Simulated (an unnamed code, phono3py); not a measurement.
# Scattering channels in AlAs (F-43m), one at a time, part 3 of 5

Aim: with force constants in hand, see how mesh, solver, isotopes and boundaries change the conductivity of AlAs.

What experiment has found for this phase:
- thermal conductivity 98 W/m/K near room temperature (given in “Combining the AFLOW GIBBS and Elastic Libraries to efficiently and robustly screen thermo-mechanical properties of solids”, 2017, arXiv:1611.05714)

phono3py 4.10.0; DFT LDA, scalar-relativistic, plane waves, PAW; PAW set soft_1; phono3py on the unnamed code's force constants.

So far, κ at 300 K (W/m/K): step 2 (relaxation-time solution) 76.6; step 9 (q-mesh of the transport sums 17×17×17) 75.0; step 10 (q-mesh of the transport sums 23×23×23) 79.7; step 12 (boundary mean free path 0.3 micrometre) 40.8; step 13 (boundary mean free path 100 micrometre) 76.2.

### 15. Adding coherences, third order supercell 3×3×3, supercell 6×6×6

Close branches can carry heat by tunnelling between them, which the particle picture leaves out.

Input file phono3py.yaml:

```yaml
phono3py:
  version: "4.10.0"
  frequency_unit_conversion_factor: 15.633302
  symmetry_tolerance: 1.00000e-05

physical_unit:
  atomic_mass: "AMU"
  length: "angstrom"

space_group:
  type: "F-43m"
  number: 216
  Hall_symbol: "F -4 2 3"

primitive_matrix:
- [  1.000000000000000,  0.000000000000000,  0.000000000000000 ]
- [  0.000000000000000,  1.000000000000000,  0.000000000000000 ]
- [  0.000000000000000,  0.000000000000000,  1.000000000000000 ]

supercell_matrix:
- [   3,   0,   0 ]
- [   0,   3,   0 ]
- [   0,   0,   3 ]

# [primitive_cell block left out]
unit_cell:
  lattice:
  - [     0.000000000000000,     2.814436708000000,     2.814436708000000 ] # a
  - [     2.814436708000000,     0.000000000000000,     2.814436708000000 ] # b
  - [     2.814436708000000,     2.814436708000000,     0.000000000000000 ] # c
  points:
  - symbol: Al # 1
    coordinates: [  0.000000000000000,  0.000000000000000,  0.000000000000000 ]
    mass: 26.981538
    reduced_to: 1
  - symbol: As # 2
    coordinates: [  0.250000000000000,  0.250000000000000,  0.250000000000000 ]
    mass: 74.921595
    reduced_to: 2

# [supercell block left out]
phonon_supercell_matrix:
- [   6,   0,   0 ]
- [   0,   6,   0 ]
- [   0,   0,   6 ]

# [phonon_primitive_cell block left out]
# [phonon_supercell block left out]
nac:
  born_effective_charge:
  - # 1 (Al)
    - [  2.148050712557910,  0.000000000000000,  0.000000000000000 ]
    - [  0.000000000000000,  2.148050712557910,  0.000000000000000 ]
    - [  0.000000000000000,  0.000000000000000,  2.148050712557910 ]
  - # 2 (As)
    - [ -2.148050712557910,  0.000000000000000,  0.000000000000000 ]
    - [  0.000000000000000, -2.148050712557910,  0.000000000000000 ]
    - [  0.000000000000000,  0.000000000000000, -2.148050712557910 ]
  dielectric_constant:
    - [  9.438149166309426,  0.000000000000000,  0.000000000000000 ]
    - [  0.000000000000000,  9.438149166309424,  0.000000000000000 ]
    - [  0.000000000000000,  0.000000000000000,  9.438149166309429 ]
  unit_conversion_factor: 14.399645
```

Started as:

```
phono3py phono3py.yaml --mesh 19 19 19 --br --isotope --tt smm19 --ts 50 100 150 200 300 400 500 600 800
```

Log:

```text
[banner, memory and clock lines left out]
Rust backend (phonors) using rayon (8 threads).
Running in phono3py.load mode.
Spglib version 2.8.0
----------------------------- General settings -----------------------------
Run mode: conductivity-RTA
HDF5 data compression filter: gzip
Crystal structure was read from "phono3py.yaml".
Supercell (dim): [3 3 3]
Phonon supercell (dim-fc2): [6 6 6]
Primitive matrix:
  [1. 0. 0.]
  [0. 1. 0.]
  [0. 0. 1.]
Spacegroup: F-43m (216)
Use -v option to watch primitive cell, unit cell, and supercell structures.
NAC parameters were read from "phono3py.yaml".
fc3 was read from "fc3.hdf5".
fc2 was read from "fc2.hdf5".
----------------------------- Force constants ------------------------------
Max drift of fc3: 0.00000000 (zzz) 0.00000000 (zzz) 0.00000000 (zzz)
Max drift of fc2: -0.00000000 (zz) -0.00000000 (zz)
--------------------------- Calculation settings ---------------------------
Non-analytical term correction (NAC): True
NAC unit conversion factor:  14.39964
BZ integration: Tetrahedron-method
Temperature:  50.0  100.0  150.0  200.0  300.0 ... 800.0
Cutoff frequency: 0.01
Mesh sampling: [ 19 19 19 ]
Generating grid system ... [ 19 19 19 ]
fc3-r2q-transformation over three atoms: True
Optional transport type: SMM19
--------------------------- Phonon calculations ----------------------------
  PRB 50, 13035(R) (1994), PRB 55, 10355 (1997)
  G-cutoff distance: 1.17, Number of G-points: 307, Lambda: 0.37
Running harmonic phonon calculations...
-------------------- Lattice thermal conductivity (RTA) --------------------
Running heat capacity calculations...
Running velocity calculations...
Running isotope scattering calculations with tetrahedron method...
======================= Grid point 0 (1/220) =======================
q-point: ( 0.00  0.00  0.00)
Boundary mean free path (millimeter): 1000.000
Mass variance parameters: 0.00e+00 0.00e+00
Number of triplets: 220
Frequency     group velocity (x, y, z)     |gv|
  -0.000   (   0.000    0.000    0.000)    0.000
  -0.000   (   0.000    0.000    0.000)    0.000
   0.000   (   0.000    0.000    0.000)    0.000
  10.749   (  -0.000    0.000   -0.000)    0.000
  10.749   (   0.000    0.000    0.000)    0.000
  10.749   (   0.000    0.000    0.000)    0.000
======================= Grid point 1 (2/220) =======================
q-point: ( 0.05  0.00  0.00)
Boundary mean free path (millimeter): 1000.000
Mass variance parameters: 0.00e+00 0.00e+00
Number of triplets: 670
Frequency     group velocity (x, y, z)     |gv|
   0.469   ( -16.473   16.473   16.473)   28.531
   0.469   ( -16.473   16.473   16.473)   28.531
   1.026   ( -36.045   36.045   36.045)   62.431
  10.730   (   1.355   -1.355   -1.355)    2.347
  10.730   (   1.355   -1.355   -1.355)    2.347
  11.824   (   0.618   -0.618   -0.618)    1.071
[217 grid points left out]
======================= Grid point 1647 (220/220) =======================
q-point: (-0.26  0.47  0.21)
Boundary mean free path (millimeter): 1000.000
Mass variance parameters: 0.00e+00 0.00e+00
Number of triplets: 1810
Frequency     group velocity (x, y, z)     |gv|
   3.641   (  10.204    4.465   -0.000)   11.138
   3.959   (  -5.456    1.110    0.000)    5.567
   5.819   (   0.378   -2.165    0.000)    2.198
  10.023   (   4.693   -0.372   -0.000)    4.707
  10.117   (  -3.032    5.741   -0.000)    6.492
  10.260   (  -4.224   -8.706    0.000)    9.677
=================== End of collection of collisions ===================
----------- Thermal conductivity (W/m-k) with tetrahedron method -----------
#          T(K)        xx         yy         zz         yz         xz         xy
K_intra    50.0    1022.540   1022.540   1022.540     -0.000      0.000      0.000
K_intra   100.0     301.098    301.098    301.098     -0.000      0.000      0.000
K_intra   150.0     169.764    169.764    169.764     -0.000      0.000      0.000
K_intra   200.0     119.766    119.766    119.766     -0.000      0.000      0.000
K_intra   300.0      76.598     76.598     76.598     -0.000      0.000      0.000
K_intra   400.0      56.678     56.678     56.678     -0.000      0.000      0.000
K_intra   500.0      45.072     45.072     45.072     -0.000      0.000      0.000
K_intra   600.0      37.441     37.441     37.441     -0.000      0.000      0.000
K_intra   800.0      27.994     27.994     27.994     -0.000      0.000      0.000

K_inter    50.0       4.796      4.796      4.796     -0.000      0.000     -0.000
K_inter   100.0       1.480      1.480      1.480     -0.000      0.000     -0.000
K_inter   150.0       0.834      0.834      0.834     -0.000      0.000     -0.000
K_inter   200.0       0.595      0.595      0.595     -0.000      0.000      0.000
K_inter   300.0       0.407      0.407      0.407     -0.000      0.000      0.000
K_inter   400.0       0.323      0.323      0.323     -0.000      0.000      0.000
K_inter   500.0       0.274      0.274      0.274     -0.000      0.000      0.000
K_inter   600.0       0.240      0.240      0.240     -0.000      0.000      0.000
K_inter   800.0       0.198      0.198      0.198     -0.000      0.000      0.000

K_TOT      50.0    1027.337   1027.337   1027.337     -0.000      0.000      0.000
K_TOT     100.0     302.578    302.578    302.578     -0.000      0.000      0.000
K_TOT     150.0     170.597    170.597    170.597     -0.000      0.000      0.000
K_TOT     200.0     120.361    120.361    120.361     -0.000      0.000      0.000
K_TOT     300.0      77.005     77.005     77.005     -0.000      0.000      0.000
K_TOT     400.0      57.001     57.001     57.001     -0.000      0.000      0.000
K_TOT     500.0      45.346     45.346     45.346     -0.000      0.000      0.000
K_TOT     600.0      37.681     37.681     37.681     -0.000      0.000      0.000
K_TOT     800.0      28.192     28.192     28.192     -0.000      0.000      0.000

Thermal conductivity related properties were written into
"kappa-m191919.hdf5".
Summary of calculation was written in "phono3py.yaml".
```

Wall time 20 s (8 threads of Arm Neoverse V2, shared host); peak memory 0.26 GiB; 2.2 min of CPU time.

This step gave:

| Quantity | Value |
| --- | --- |
| κ at 300 K | 77 W/m/K |
| κ xx, yy, zz at 300 K | 77, 77, 77 W/m/K |

W/m/K. Kappa, by row:

| T (K) | xx | yy | zz | yz | xz | xy | intra mean | inter mean |
| --- | --- | --- | --- | --- | --- | --- | --- | --- |
| 50 | 1027 | 1027 | 1027 | 0 | 0 | 0 | 1023 | 4.796 |
| 100 | 302.6 | 302.6 | 302.6 | 0 | 0 | 0 | 301.1 | 1.48 |
| 150 | 170.6 | 170.6 | 170.6 | 0 | 0 | 0 | 169.8 | 0.8337 |
| 200 | 120.4 | 120.4 | 120.4 | 0 | 0 | 0 | 119.8 | 0.5951 |
| 300 | 77 | 77 | 77 | 0 | 0 | 0 | 76.6 | 0.4065 |
| 400 | 57 | 57 | 57 | 0 | 0 | 0 | 56.68 | 0.3232 |
| 500 | 45.35 | 45.35 | 45.35 | 0 | 0 | 0 | 45.07 | 0.2736 |
| 600 | 37.68 | 37.68 | 37.68 | 0 | 0 | 0 | 37.44 | 0.2402 |
| 800 | 28.19 | 28.19 | 28.19 | 0 | 0 | 0 | 27.99 | 0.1982 |

κ at 300 K goes from 76.6 in the base run to 77 W/(m K).

### 16. Gaussian smearing, third order supercell 3×3×3, supercell 6×6×6

A Gaussian replaces the tetrahedron method for energy conservation; its width must match the mesh.

phono3py.yaml is that of step 15.

Started as:

```
phono3py phono3py.yaml --mesh 19 19 19 --br --isotope --sigma 0.03 --ts 100 300 600
```

Log:

```text
[banner, memory and clock lines left out]
Rust backend (phonors) using rayon (8 threads).
Running in phono3py.load mode.
Spglib version 2.8.0
----------------------------- General settings -----------------------------
Run mode: conductivity-RTA
HDF5 data compression filter: gzip
Crystal structure was read from "phono3py.yaml".
Supercell (dim): [3 3 3]
Phonon supercell (dim-fc2): [6 6 6]
Primitive matrix:
  [1. 0. 0.]
  [0. 1. 0.]
  [0. 0. 1.]
Spacegroup: F-43m (216)
Use -v option to watch primitive cell, unit cell, and supercell structures.
NAC parameters were read from "phono3py.yaml".
fc3 was read from "fc3.hdf5".
fc2 was read from "fc2.hdf5".
----------------------------- Force constants ------------------------------
Max drift of fc3: 0.00000000 (zzz) 0.00000000 (zzz) 0.00000000 (zzz)
Max drift of fc2: -0.00000000 (zz) -0.00000000 (zz)
--------------------------- Calculation settings ---------------------------
Non-analytical term correction (NAC): True
NAC unit conversion factor:  14.39964
BZ integration: Smearing=0.03
Temperature:  100.0  300.0  600.0
Cutoff frequency: 0.01
Mesh sampling: [ 19 19 19 ]
Generating grid system ... [ 19 19 19 ]
fc3-r2q-transformation over three atoms: True
--------------------------- Phonon calculations ----------------------------
  PRB 50, 13035(R) (1994), PRB 55, 10355 (1997)
  G-cutoff distance: 1.17, Number of G-points: 307, Lambda: 0.37
Running harmonic phonon calculations...
-------------------- Lattice thermal conductivity (RTA) --------------------
Running heat capacity calculations...
Running velocity calculations...
Running isotope scattering calculations sigma=0.03...
======================= Grid point 0 (1/220) =======================
q-point: ( 0.00  0.00  0.00)
Boundary mean free path (millimeter): 1000.000
Mass variance parameters: 0.00e+00 0.00e+00
Number of triplets: 220
Frequency     group velocity (x, y, z)     |gv|
  -0.000   (   0.000    0.000    0.000)    0.000
  -0.000   (   0.000    0.000    0.000)    0.000
   0.000   (   0.000    0.000    0.000)    0.000
  10.749   (   0.000    0.000    0.000)    0.000
  10.749   (   0.000    0.000    0.000)    0.000
  10.749   (   0.000    0.000   -0.000)    0.000
======================= Grid point 1 (2/220) =======================
q-point: ( 0.05  0.00  0.00)
Boundary mean free path (millimeter): 1000.000
Mass variance parameters: 0.00e+00 0.00e+00
Number of triplets: 670
Frequency     group velocity (x, y, z)     |gv|
   0.469   ( -16.473   16.473   16.473)   28.531
   0.469   ( -16.473   16.473   16.473)   28.531
   1.026   ( -36.045   36.045   36.045)   62.431
  10.730   (   1.355   -1.355   -1.355)    2.347
  10.730   (   1.355   -1.355   -1.355)    2.347
  11.824   (   0.618   -0.618   -0.618)    1.071
[217 grid points left out]
======================= Grid point 1647 (220/220) =======================
q-point: (-0.26  0.47  0.21)
Boundary mean free path (millimeter): 1000.000
Mass variance parameters: 0.00e+00 0.00e+00
Number of triplets: 1810
Frequency     group velocity (x, y, z)     |gv|
   3.641   (  10.204    4.465   -0.000)   11.138
   3.959   (  -5.456    1.110    0.000)    5.567
   5.819   (   0.378   -2.165    0.000)    2.198
  10.023   (   4.693   -0.372   -0.000)    4.707
  10.117   (  -3.032    5.741   -0.000)    6.492
  10.260   (  -4.224   -8.706    0.000)    9.677
=================== End of collection of collisions ===================
----------- Thermal conductivity (W/m-k) for sigma=0.03 -----------
#  T(K)        xx         yy         zz         yz         xz         xy
  100.0     304.381    304.381    304.381     -0.000      0.000      0.000
  300.0      76.658     76.658     76.658     -0.000      0.000      0.000
  600.0      37.431     37.431     37.431     -0.000      0.000      0.000

Thermal conductivity related properties and sigma 0.03
were written into "kappa-m191919-s0.03.hdf5".
Summary of calculation was written in "phono3py.yaml".
```

Wall time 17 s (8 threads); peak memory 0.26 GiB; 2 min of CPU time.

Numbers from this step:

```yaml
kappa_at_300_k: 76.66 W/m/K
kappa_xx_yy_zz_at_300_k: 76.66, 76.66, 76.66 W/m/K
```

W/m/K. Kappa, by row:

| T (K) | xx | yy | zz | yz | xz | xy |
| --- | --- | --- | --- | --- | --- | --- |
| 100 | 304.4 | 304.4 | 304.4 | 0 | 0 | 0 |
| 300 | 76.66 | 76.66 | 76.66 | 0 | 0 | 0 |
| 600 | 37.43 | 37.43 | 37.43 | 0 | 0 | 0 |

With a width of 0.03 THz κ at 300 K is 76.7 W/(m K), +0.1 % from the tetrahedron value.

### 17. Gaussian smearing, third order supercell 3×3×3, supercell 6×6×6 (run 2)

A Gaussian replaces the tetrahedron method for energy conservation; its width must match the mesh.

phono3py.yaml is that of step 16.

Started as:

```
phono3py phono3py.yaml --mesh 19 19 19 --br --isotope --sigma 0.05 --ts 100 300 600
```

Log:

```text
[banner, memory and clock lines left out]
Rust backend (phonors) using rayon (8 threads).
Running in phono3py.load mode.
Spglib version 2.8.0
----------------------------- General settings -----------------------------
Run mode: conductivity-RTA
HDF5 data compression filter: gzip
Crystal structure was read from "phono3py.yaml".
Supercell (dim): [3 3 3]
Phonon supercell (dim-fc2): [6 6 6]
Primitive matrix:
  [1. 0. 0.]
  [0. 1. 0.]
  [0. 0. 1.]
Spacegroup: F-43m (216)
Use -v option to watch primitive cell, unit cell, and supercell structures.
[...]
10.117   (  -3.032    5.741   -0.000)    6.492
  10.260   (  -4.224   -8.706    0.000)    9.677
=================== End of collection of collisions ===================
----------- Thermal conductivity (W/m-k) for sigma=0.05 -----------
#  T(K)        xx         yy         zz         yz         xz         xy
  100.0     298.805    298.805    298.805     -0.000      0.000      0.000
  300.0      75.754     75.754     75.754     -0.000      0.000      0.000
  600.0      37.002     37.002     37.002     -0.000      0.000      0.000

Thermal conductivity related properties and sigma 0.05
were written into "kappa-m191919-s0.05.hdf5".
Summary of calculation was written in "phono3py.yaml".
```

It took 18 s on 8 threads; peak memory 0.26 GiB; 2.1 min of CPU time.

Numbers from this step:

```yaml
kappa_at_300_k: 75.75 W/m/K
kappa_xx_yy_zz_at_300_k: 75.75, 75.75, 75.75 W/m/K
```

W/m/K. Kappa, by row:

| T (K) | xx | yy | zz | yz | xz | xy |
| --- | --- | --- | --- | --- | --- | --- |
| 100 | 298.8 | 298.8 | 298.8 | 0 | 0 | 0 |
| 300 | 75.75 | 75.75 | 75.75 | 0 | 0 | 0 |
| 600 | 37 | 37 | 37 | 0 | 0 | 0 |

With a width of 0.05 THz κ at 300 K is 75.8 W/(m K), -1.1 % from the tetrahedron value.

### 18. Two-phonon phase space, third order supercell 3×3×3, supercell 6×6×6

The two-phonon density of states counts the channels open to a mode, without matrix elements.

phono3py.yaml is that of step 17.

Started as:

```
phono3py phono3py.yaml --mesh 23 23 23 --jdos --gp 0 --num-freq-points 80
```

Log:

```text
[banner, memory and clock lines left out]
Rust backend (phonors) using rayon (8 threads).
Running in phono3py.load mode.
Spglib version 2.8.0
----------------------------- General settings -----------------------------
Run mode: jdos
HDF5 data compression filter: gzip
Crystal structure was read from "phono3py.yaml".
Supercell (dim): [3 3 3]
Phonon supercell (dim-fc2): [6 6 6]
Primitive matrix:
  [1. 0. 0.]
  [0. 1. 0.]
  [0. 0. 1.]
Spacegroup: F-43m (216)
Use -v option to watch primitive cell, unit cell, and supercell structures.
NAC parameters were read from "phono3py.yaml".
fc3 was read from "fc3.hdf5".
fc2 was read from "fc2.hdf5".
----------------------------- Force constants ------------------------------
Max drift of fc3: 0.00000000 (zzz) 0.00000000 (zzz) 0.00000000 (zzz)
Max drift of fc2: -0.00000000 (zz) -0.00000000 (zz)
--------------------------- Calculation settings ---------------------------
Non-analytical term correction (NAC): True
NAC unit conversion factor:  14.39964
BZ integration: Tetrahedron-method
Cutoff frequency: 0.01
Number of frequency sampling points: 80
Mesh sampling: [ 23 23 23 ]
Generating grid system ... [ 23 23 23 ]
  PRB 50, 13035(R) (1994), PRB 55, 10355 (1997)
  G-cutoff distance: 1.17, Number of G-points: 307, Lambda: 0.37
--------------------------------- Joint DOS ---------------------------------
Running harmonic phonon calculations...
======================= Grid point 0 (1/1) =======================
q-point: ( 0.00  0.00  0.00)
Number of triplets: 364
Frequency
  -0.000
  -0.000
   0.000
  10.749
  10.749
  10.749
Tetrahedron method is used.
Calculations at 80 frequency points are divided into 8 batches.
1/8: [ 1  2  3  4  5  6  7  8  9 10]
2/8: [11 12 13 14 15 16 17 18 19 20]
3/8: [21 22 23 24 25 26 27 28 29 30]
4/8: [31 32 33 34 35 36 37 38 39 40]
5/8: [41 42 43 44 45 46 47 48 49 50]
6/8: [51 52 53 54 55 56 57 58 59 60]
7/8: [61 62 63 64 65 66 67 68 69 70]
8/8: [71 72 73 74 75 76 77 78 79 80]
JDOS is written into "jdos-m232323-g0.dat".
```

Wall time 1.7 s (8 threads); peak memory 0.26 GiB; 2.4 s of CPU time.

Joint density of states at Gamma against frequency; read off at these points:

| frequency (THz) | absorption class (1/THz) | decay class (1/THz) |
| --- | --- | --- |
| 0.00 | 0 | 0 |
| 0.60 | 7.96 | 0.00291 |
| 0.90 | 4.59 | 0.00817 |
| 1.51 | 1.57 | 0.0279 |
| 1.81 | 2.62 | 0.0417 |
| 2.41 | 2.19 | 0.0808 |
| 3.31 | 0.965 | 0.187 |
| 4.22 | 4.58 | 0.652 |
| 4.82 | 3.63 | 0.888 |
| 5.72 | 0.988 | 1.80 |
| 6.63 | 4.35 | 1.55 |
| 7.23 | 5.78 | 1.25 |
| 7.53 | 4.54 | 1.10 |
| 8.13 | 4.19 | 1.34 |
| 9.04 | 1.33 | 1.69 |
| 9.94 | 0.348 | 0.711 |
| 10.54 | 0.122 | 0.164 |
| 11.45 | 0 | 0.633 |
| 12.35 | 0 | 1.75 |
| 13.26 | 0 | 6.12 |
| 13.86 | 0 | 5.64 |
| 14.76 | 0 | 1.58 |
| 15.67 | 0 | 3.17 |
| 16.27 | 0 | 3.05 |
| 17.17 | 0 | 0.395 |
| 18.08 | 0 | 0 |
| 18.98 | 0 | 0 |
| 19.58 | 0 | 0 |
| 20.49 | 0 | 4.17 |
| 21.39 | 0 | 3.65 |
| 22.29 | 0 | 0.797 |
| 22.90 | 0 | 0.264 |
| 23.80 | 0 | 0 |

Distinct peaks of the joint density of states at Gamma (absorption class) stand at 0.60, 1.81, 4.22 and 7.23 THz; the one at 0.6 THz is strongest.

[end of part 3 of 5]

[Logs are printed without paths, hosts, clocks, repeated set-up lines and the standing remarks that a program may print on its own settings, such as how far it seeks lower states.]

[Hosts, paths, dates, database ids (printed as entryN), source tags and the programs' standing remarks are cut or masked in the printed files.]

[A step with changed settings may run another functional than the one named; its input shows which.]

[Pressures of single members of a volume series are the stress at the run's cutoff; with an incomplete basis they can lie off −dE/dV of the same runs, and they are not shown converged.]
